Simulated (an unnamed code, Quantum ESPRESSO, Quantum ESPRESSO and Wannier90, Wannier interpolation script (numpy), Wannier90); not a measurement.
# Spin Hall response of NbRu

How well does NbRu turn a charge current into a spin current?

Calculated with Quantum ESPRESSO and Wannier90; PBE, plane waves, spinors with spin–orbit coupling; Wannier interpolation.

Most raw output is cut from this account.

## (1) The starting structure

The structure is monoclinic, space group C2/m (No. 12). The conventional cell has a = 4.658 Å, b = 3.274 Å, c = 4.237 Å, α = 90.00°, β = 90.20°, γ = 90.00°. Nearest to Nb lie 4 Ru at 2.68 Å and 4 Nb at 2.85 Å. Ru has 4 Nb at 2.68 Å and 4 Ru at 2.85 Å nearest. Farther neighbours are not listed.

The cell is taken from the Materials Project. The cell comes from a database of computed structures and need not be a phase that has been made.

## (2) The state with spin–orbit coupling

Without spin–orbit coupling the spin Hall conductivity of a non-magnetic crystal vanishes, so the run uses two-component states. It also sets the energy scale for the windows of the Wannier step.

Contents of scf.in:

```
&control
  calculation = 'scf', prefix = 'w', outdir = './tmp', pseudo_dir = './pseudo'
/
&system
  ibrav = 0, nat = 2, ntyp = 2
  ecutwfc = 85
  occupations = 'smearing', smearing = 'mv', degauss = 0.009996
  nbnd = 55
  noncolin = .true., lspinorb = .true.
/
&electrons
  conv_thr = 1e-09, mixing_beta = 0.4, mixing_mode = 'plain', electron_maxstep = 100
/
CELL_PARAMETERS angstrom
 2.32893325 -1.63712500 0.00000000
 2.32893325 1.63712500 0.00000000
 -0.01448657 0.00000000 4.23708702
ATOMIC_SPECIES
 Nb 1.0 Nb.upf
 Ru 1.0 Ru.upf
ATOMIC_POSITIONS crystal
 Nb 0.00000000 0.00000000 0.00000000
 Ru 0.50000000 0.50000000 0.50000000
K_POINTS automatic
 8 8 5 0 0 0
```

Launch:

```console
> OMP_NUM_THREADS=1 mpirun -n 2 pw.x -nk 2 -in scf.in > scf.out
```

The job ended after 2.7 min (2 MPI ranks of Arm Neoverse V2, shared host).

This step gave:

* Fermi energy: 20.18 eV

The run, held to time reversal, converged; its Fermi energy lies at 20.18 eV on this program's zero.

## (3) Reference path

A path that lies mostly off the mesh serves as the test of the interpolation.

Contents of bands.in:

```
&control
  calculation = 'bands', prefix = 'w', outdir = './tmp', pseudo_dir = './pseudo', verbosity = 'low'
/
&system
  ibrav = 0, nat = 2, ntyp = 2
  ecutwfc = 85
  occupations = 'smearing', smearing = 'mv', degauss = 0.009996
  nbnd = 55
  noncolin = .true., lspinorb = .true.
/
&electrons
  conv_thr = 1e-09, mixing_beta = 0.4, mixing_mode = 'plain', electron_maxstep = 100, diago_full_acc = .true.
/
CELL_PARAMETERS angstrom
 2.32893325 -1.63712500 0.00000000
 2.32893325 1.63712500 0.00000000
 -0.01448657 0.00000000 4.23708702
ATOMIC_SPECIES
 Nb 1.0 Nb.upf
 Ru 1.0 Ru.upf
ATOMIC_POSITIONS crystal
 Nb 0.00000000 0.00000000 0.00000000
 Ru 0.50000000 0.50000000 0.50000000
K_POINTS crystal_b
6
 0.00000000 0.00000000 0.00000000 10
 -0.37353633 0.37353633 -0.00000000 10
 -0.62646367 -0.37353633 0.00000000 10
 -0.50000000 -0.50000000 0.00000000 10
 0.00000000 0.00000000 0.00000000 10
 -0.50000000 -0.50000000 0.50000000 10
```

Launch:

```console
> OMP_NUM_THREADS=1 mpirun -n 2 pw.x -nk 2 -in bands.in > bands.out
```

It took 65 s on 2 MPI ranks; 2.2 min of CPU time.

## (4) States on the Wannier mesh

This interface needs every point of a uniform mesh, without symmetry, and many empty states for the outer window.

Contents of nscf.in:

```
&control
  calculation = 'nscf', prefix = 'w', outdir = './tmp', pseudo_dir = './pseudo', verbosity = 'low'
/
&system
  ibrav = 0, nat = 2, ntyp = 2
  ecutwfc = 85
  occupations = 'smearing', smearing = 'mv', degauss = 0.009996
  nbnd = 90
  noncolin = .true., lspinorb = .true.
  nosym = .true., noinv = .true.
/
&electrons
  conv_thr = 1e-09, mixing_beta = 0.4, mixing_mode = 'plain', electron_maxstep = 100, diago_full_acc = .true.
/
CELL_PARAMETERS angstrom
 2.32893325 -1.63712500 0.00000000
 2.32893325 1.63712500 0.00000000
 -0.01448657 0.00000000 4.23708702
ATOMIC_SPECIES
 Nb 1.0 Nb.upf
 Ru 1.0 Ru.upf
ATOMIC_POSITIONS crystal
 Nb 0.00000000 0.00000000 0.00000000
 Ru 0.50000000 0.50000000 0.50000000
K_POINTS crystal
75
 0.0000000000 0.0000000000 0.0000000000 0.01333333
 0.0000000000 0.0000000000 0.3333333333 0.01333333
 0.0000000000 0.0000000000 0.6666666667 0.01333333
 ... (the rest of the uniform mesh)
```

Launch:

```console
> OMP_NUM_THREADS=1 mpirun -n 2 pw.x -nk 2 -in nscf.in > nscf.out
```

Run time: 3.6 min. Hardware: 2 MPI ranks.

## (5) The interface to Wannier90

Overlaps between neighbouring points give spreads and the position operator; the spin matrices serve the spin current.

Contents of pw2wan.in:

```
&inputpp
  outdir = './tmp', prefix = 'w', seedname = 'w'
  write_mmn = .true., write_amn = .true., write_spn = .true., spn_formatted = .true.
/
```

Launch:

```console
> OMP_NUM_THREADS=1 mpirun -n 2 pw2wannier90.x -in pw2wan.in > pw2wannier90.out
```

It took 57 s on 2 MPI ranks.

## (6) Wannier90

The subspace is chosen for smoothness across the zone with the frozen states kept; with no localisation steps the functions are the projections of the trial orbitals on that subspace.

Contents of w.win:

```
num_wann = 36
num_bands = 74
exclude_bands = 1-16
dis_win_max = 61.29
dis_froz_max = 23.18
dis_num_iter = 100
dis_conv_tol = 1e-7
dis_mix_ratio = 0.8
num_iter = 0
conv_tol = 1e-6
conv_window = 4
num_print_cycles = 50
guiding_centres = true
spinors = true
spn_formatted = true
write_u_matrices = true
begin projections
f=0.000000,0.000000,0.000000:s;p;d
f=0.500000,0.500000,0.500000:s;p;d
end projections
begin unit_cell_cart
ang
 2.32893325 -1.63712500 0.00000000
 2.32893325 1.63712500 0.00000000
 -0.01448657 0.00000000 4.23708702
end unit_cell_cart
begin atoms_frac
Nb 0.00000000 0.00000000 0.00000000
Ru 0.50000000 0.50000000 0.50000000
end atoms_frac
mp_grid = 5 5 3
begin kpoints
 0.0000000000 0.0000000000 0.0000000000
 0.0000000000 0.0000000000 0.3333333333
 0.0000000000 0.0000000000 0.6666666667
 ... (the rest of the uniform mesh)
end kpoints
```

Launch:

```console
> OMP_NUM_THREADS=1 mpirun -n 2 wannier90.x w > wannier90.out
```

Wannier90's subspace iteration was stopped at its cap, which is common practice; the check of the interpolation is the first test of the model.

Read from the output:

```yaml
gauge_invariant_spread: 31.48 Å²
diagonal_spread: 4.44e-4 Å²
off_diagonal_spread: 21.90 Å²
total_spread: 53.39 Å²
```

## (7) Check of the interpolation

Before any sum the model is held against the path.

Contents of w.win:

```
(the same file with)
geninterp = true
```

Launch:

```console
> OMP_NUM_THREADS=1 postw90.x w > geninterp.out
```

Wannier model against the run's bands. The electronic bands at the labelled points (eV, zero at the Fermi level; # counts the bands kept):

| point | #9 | #10 | #11 | #12 | #13 | #14 | #15 | #16 |
| --- | --- | --- | --- | --- | --- | --- | --- | --- |
| Γ | -1.63 | -1.63 | -0.60 | -0.60 | -0.23 | -0.23 | 0.71 | 0.71 |
| halfway | -1.74 | -1.74 | -0.73 | -0.73 | -0.63 | -0.63 | -0.37 | -0.37 |
| C | -1.40 | -1.40 | 1.29 | 1.29 | 1.39 | 1.39 | 1.91 | 1.91 |
| halfway | -2.04 | -2.04 | -1.42 | -1.42 | -0.68 | -0.68 | 0.14 | 0.14 |
| C2 | -1.40 | -1.40 | 1.29 | 1.29 | 1.39 | 1.39 | 1.91 | 1.91 |
| halfway | -0.15 | -0.15 | 1.53 | 1.53 | 1.83 | 1.83 | 2.50 | 2.50 |
| Y2 | 1.03 | 1.03 | 1.23 | 1.23 | 1.55 | 1.55 | 2.52 | 2.52 |
| halfway | -2.17 | -2.17 | -1.61 | -1.61 | 0.64 | 0.64 | 1.57 | 1.57 |
| Γ | -1.63 | -1.63 | -0.60 | -0.60 | -0.23 | -0.23 | 0.71 | 0.71 |
| halfway | -2.29 | -2.29 | -1.50 | -1.50 | 0.02 | 0.02 | 0.85 | 0.85 |
| M2 | -1.99 | -1.99 | -1.03 | -1.03 | -0.12 | -0.12 | 1.25 | 1.25 |

The same for DFT:

| point | #9 | #10 | #11 | #12 | #13 | #14 | #15 | #16 |
| --- | --- | --- | --- | --- | --- | --- | --- | --- |
| Γ | -1.63 | -1.63 | -0.60 | -0.60 | -0.23 | -0.23 | 0.71 | 0.71 |
| C | -1.37 | -1.37 | 1.29 | 1.29 | 1.40 | 1.40 | 1.92 | 1.92 |
| C2 | -1.37 | -1.37 | 1.29 | 1.29 | 1.40 | 1.40 | 1.92 | 1.92 |
| Y2 | 1.00 | 1.00 | 1.19 | 1.19 | 1.55 | 1.55 | 2.52 | 2.52 |
| Γ | -1.63 | -1.63 | -0.60 | -0.60 | -0.23 | -0.23 | 0.71 | 0.71 |
| M2 | -1.98 | -1.98 | -1.07 | -1.07 | -0.06 | -0.06 | 1.24 | 1.24 |

Numbers from this step:

```
miss along the path near the Fermi energy, r.m.s.  : 0.0174 eV
miss along the path near the Fermi energy, largest : 0.0741 eV
```

## (8) Berry-phase sums

The spin Berry curvature peaks sharply where spin–orbit coupling splits states near the Fermi energy, so the sum is repeated on finer meshes, and a temperature smooths the occupation step.

A script takes Wannier90's subspace and gauge as they are, with no iterations of its own, and reads the exact spin matrices. Pairs of states closer than 0.02 eV are damped in the spin and orbital sums (the key broadening serves the optics alone). Meshes are rounded to multiples of the Wannier mesh, and the results are averaged over the point group, which imposes its zeros and equalities. 

Contents of berry.in:

```
seed = w
model = wannier90
reduce_mesh = true
fermi_energy = 20.17937
temperature = 300
threads = 2
electrons = 13
meshes = 15 15 9  30 30 18  50 50 30
outer_window = 12.98 61.29
frozen_window = 12.98 23.18
broadening = 0.1
```

Launch:

```console
> python berry.py berry.in
```

Elapsed: 42 s, on 2 threads; peak memory 0.42 GiB.

The model follows the run's bands within 1.5 eV of the Fermi energy to 17 meV r.m.s. and 74 meV at worst, inside the 50 and 400 meV that were set as limits.

On the meshes from coarse to fine the spin Hall component z:xy at 300 K reads 247, 110 and 132 (hbar/e) S/cm. The last step changes it by about 17 %, so the sum is not converged.

T = 300 K, mesh [50, 50, 30]. Spin Hall conductivity against shift of the Fermi energy, zero at the neutral filling; values in (hbar/e) S/cm:

| shift of the Fermi energy (eV) | z:xy | x:yz | y:zx |
| --- | --- | --- | --- |
| -1.50 | -196 | -595 | -2.6 |
| -1.40 | -224 | -460 | -146 |
| -1.35 | -263 | -352 | -292 |
| -1.25 | -354 | -281 | -504 |
| -1.20 | -367 | -268 | -522 |
| -1.10 | -381 | -267 | -424 |
| -1.00 | -311 | -252 | -377 |
| -0.95 | -283 | -203 | -375 |
| -0.85 | -321 | -135 | -281 |
| -0.75 | -282 | -102 | -274 |
| -0.70 | -262 | -120 | -310 |
| -0.60 | -170 | -139 | -322 |
| -0.55 | -118 | -127 | -312 |
| -0.45 | 22.9 | -54.7 | -219 |
| -0.35 | 192 | -9.4 | -89.3 |
| -0.30 | 246 | 15.8 | -50.8 |
| -0.20 | 332 | 63.7 | -40.4 |
| -0.10 | 217 | 248 | 25.2 |
| -0.05 | 146 | 326 | 2 |
| 0.00 | 132 | 401 | -5.7 |
| 0.05 | 130 | 416 | -3.6 |
| 0.10 | 98.5 | 368 | 6 |
| 0.20 | 3.2 | 256 | 51.6 |
| 0.30 | -101 | 169 | 73 |
| 0.35 | -241 | 146 | 94.9 |
| 0.45 | -366 | 126 | 128 |
| 0.55 | -350 | 105 | 38.1 |
| 0.60 | -229 | 86.2 | 20.2 |
| 0.70 | -222 | 124 | 0.8 |
| 0.75 | -157 | 193 | -18.4 |
| 0.85 | -51.5 | 198 | -35.7 |
| 0.95 | -21.3 | 108 | 44.9 |
| 1.00 | -3.3 | 89 | 94.7 |
| 1.10 | 35.7 | 57.6 | 199 |
| 1.20 | 54.4 | 68.6 | 248 |
| 1.25 | 66.4 | 58.7 | 180 |
| 1.35 | 133 | 30 | 15 |
| 1.40 | 125 | 37.3 | -5.1 |
| 1.50 | 53.4 | 78.7 | -97.9 |

## (9) Spin Hall conductivity by postw90

postw90 gives one component by its own formula, as a check of size and sign.

Contents of w.win:

```
(the same file with)
berry = true
berry_task = shc
shc_method = qiao
berry_kmesh = 15 15 9
shc_alpha = 1
shc_beta = 2
shc_gamma = 3
kubo_adpt_smr = false
kubo_smr_fixed_en_width = 0.02
fermi_energy_min = 19.1794
fermi_energy_max = 21.1794
fermi_energy_step = 0.1
```

Launch:

```console
> OMP_NUM_THREADS=1 mpirun -n 2 postw90.x w > shc.out
```

T = 0 K, mesh [15, 15, 9]. Table of spin Hall conductivity, z:xy by shift of the Fermi energy, zero at the Fermi energy typed for the model:

| shift of the Fermi energy (eV) | spin Hall conductivity, z:xy ((hbar/e) S/cm) |
| --- | --- |
| -1.000 | -376 |
| -0.900 | -324 |
| -0.800 | -268 |
| -0.700 | -321 |
| -0.600 | -189 |
| -0.500 | -239 |
| -0.400 | -103 |
| -0.300 | 42 |
| -0.200 | 412 |
| -0.100 | 168 |
| 0.000 | 163 |
| 0.100 | 74.6 |
| 0.200 | 497 |
| 0.300 | -99.8 |
| 0.400 | -6165 |
| 0.500 | -796 |
| 0.600 | -1099 |
| 0.700 | -1797 |
| 0.800 | -70.2 |
| 0.900 | 4.1 |
| 1.000 | 210 |

The scan is centred on the Fermi energy typed for the model. At zero temperature and on this coarse mesh it is a rough check: at zero shift it gives 163, and the dense sum at 300 K gave 132 for this component.

## (10) What came out

```yaml
spin_hall_conductivity_z_xy_spin_current_field_at_300_k: 132 (hbar/e) S/cm
orbital_hall_conductivity_z_xy_at_300_k_atom_centred_l_of_all_projected_shells: 3693 (hbar/e) S/cm
wannier_functions: 36, miss along the path 17 meV r.m.s. near the Fermi energy
```

What this shows: The spin Hall conductivity z:xy is 132 (hbar/e) S/cm (in doubt, see below). Within ±1.0 eV this spin Hall component is largest in size, about -448, with the Fermi energy shifted by 0.50 eV, and it changes sign in that range; away from zero shift the mesh wasn't checked. The largest component of the tensor is another one, x:zy with -439 on the last mesh and -353 on the one before. In doubt: the spin Hall value (not converged in the mesh; on the coarsest mesh the averaging over the point group removed a part that isn't small against it). Only the intrinsic part is computed; wherever there are carriers, scattering adds side-jump and skew parts of either sign. The cell comes from a database of computed structures and need not be a phase that has been made.

[Logs and program files are shortened in this print: banners, set-up blocks, solver, clock and traceback lines can be left out without a mark of their own.]

[Logs are printed without paths, hosts, clocks, repeated set-up lines and the standing remarks that a program may print on its own settings, such as how far it seeks lower states.]

[Hosts, paths, dates, database ids (printed as entryN), source tags and the programs' standing remarks are cut or masked in the printed files.]

[Where a cell is said to come from a database of computed structures, the database is the Materials Project.]

[Lattice constants of own cells that a recipe calls measured were typed without a cited source.]

[This study's Quantum ESPRESSO runs used version 7.5.]
